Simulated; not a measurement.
## PbS (Galena, Fm-3m): pressure against volume, fitted and tested on a withheld row

The database entry behind the starting cell differs from later determinations by our own check (about 0.1 % short), so it need not match the best structure at ambient conditions.

System: PbS (Galena, Fm-3m), 1 S and 1 Pb in the cell. From the study “Phonons of PbS (Galena, Fm-3m) against volume”.

Method: DFT LDA, scalar-relativistic, plane waves, PAW; PAW set soft_1. Settings shared by all rows: cutoff 420 eV. Spin-orbit coupling is left out, which can matter for the heavy elements here. The PAW files were made for PBE; the program adapts parts of them to the functional of the run, but their partial waves stay those of PBE, an approximation that was not tested in this session. Only the zone centre was solved, so an instability at another wavevector cannot show here.

Each row is one cell with its response, relaxed at fixed volume as far as symmetry leaves anything free; energies are extrapolated to zero smearing, and E0 is that at rest; imaginary frequencies occur in the series; shape and atoms are relaxed in each cell where symmetry leaves them free.

Results; the value marked ? is withheld:

```tsv
volume (Å³/atom)	pressure (GPa)
22.48	8.51
22.979	?
23.479	4.53
23.979	2.83
24.478	1.32
24.728	0.67
24.978	0.00
25.477	-1.24
25.977	-2.35
26.476	-3.35
```

What pressure should the row at volume = 22.979 Å³/atom hold? Fit a suitable law to the other rows.

**Law.** The bulk modulus is B = −dP/d ln V, and it changes with volume, so the pressure is fitted as a parabola in u = ln(V/24.728). In symbols, P = c0 + c1 u + c2 u², with pressure in GPa.

**Fit.** Least squares on 9 rows gives c0 = 0.63432, c1 = -68.0876 and c2 = 149.671.

```tsv
volume (Å³/atom)	u	computed	fit	computed − fit
22.48	-0.09531	8.51	8.483	0.027
23.479	-0.05183	4.53	4.565	-0.035
23.979	-0.030758	2.83	2.870	-0.040
24.478	-0.010161	1.32	1.342	-0.022
24.728	0	0.67	0.634	0.036
24.978	0.010059	0.00	-0.035	0.035
25.477	0.02984	-1.24	-1.264	0.024
25.977	0.049275	-2.35	-2.357	0.007
26.476	0.068302	-3.35	-3.318	-0.032
```

At V = 24.728, where u = 0, the slope gives B = −dP/d ln V = 68.1 GPa. The fit crosses zero pressure at u = 0.00952, V = 24.96 Å³/atom.

**Prediction.** At volume = 22.979 Å³/atom, u = -0.073355, so the law predicts 6.434 GPa. The computed value is 6.41 GPa, 0.024 below the prediction (0.4 % of it). The row lies between fitted rows, so this is an interpolation. The miss is about equal to the rms residual of the fit, 0.030.

Measured cost of this study's runs, whether or not they are used above (LDA, PbS, 2 atoms, cutoff 420 eV), all on 4 threads of Intel Xeon Platinum 8581C at 2.10GHz (Emerald Rapids), shared host:

| run | k-mesh | runs | wall time |
| --- | --- | --- | --- |
| cell relaxation | 10×10×10 | 1 | 2.4 s |
| cell relaxation | 12×12×12 | 1 | 1.5 s |
| DFPT phonons | 12×12×12 | 10 | 5.3 to 6.1 s each |
| SCF | 12×12×12 | 9 | 0.66 to 0.73 s each |

[Logs are printed without paths, hosts, clocks, repeated set-up lines and the standing remarks that a program may print on its own settings, such as how far it seeks lower states.]

[Hosts, paths, dates, database ids (printed as entryN), source tags and the programs' standing remarks are cut or masked in the printed files.]
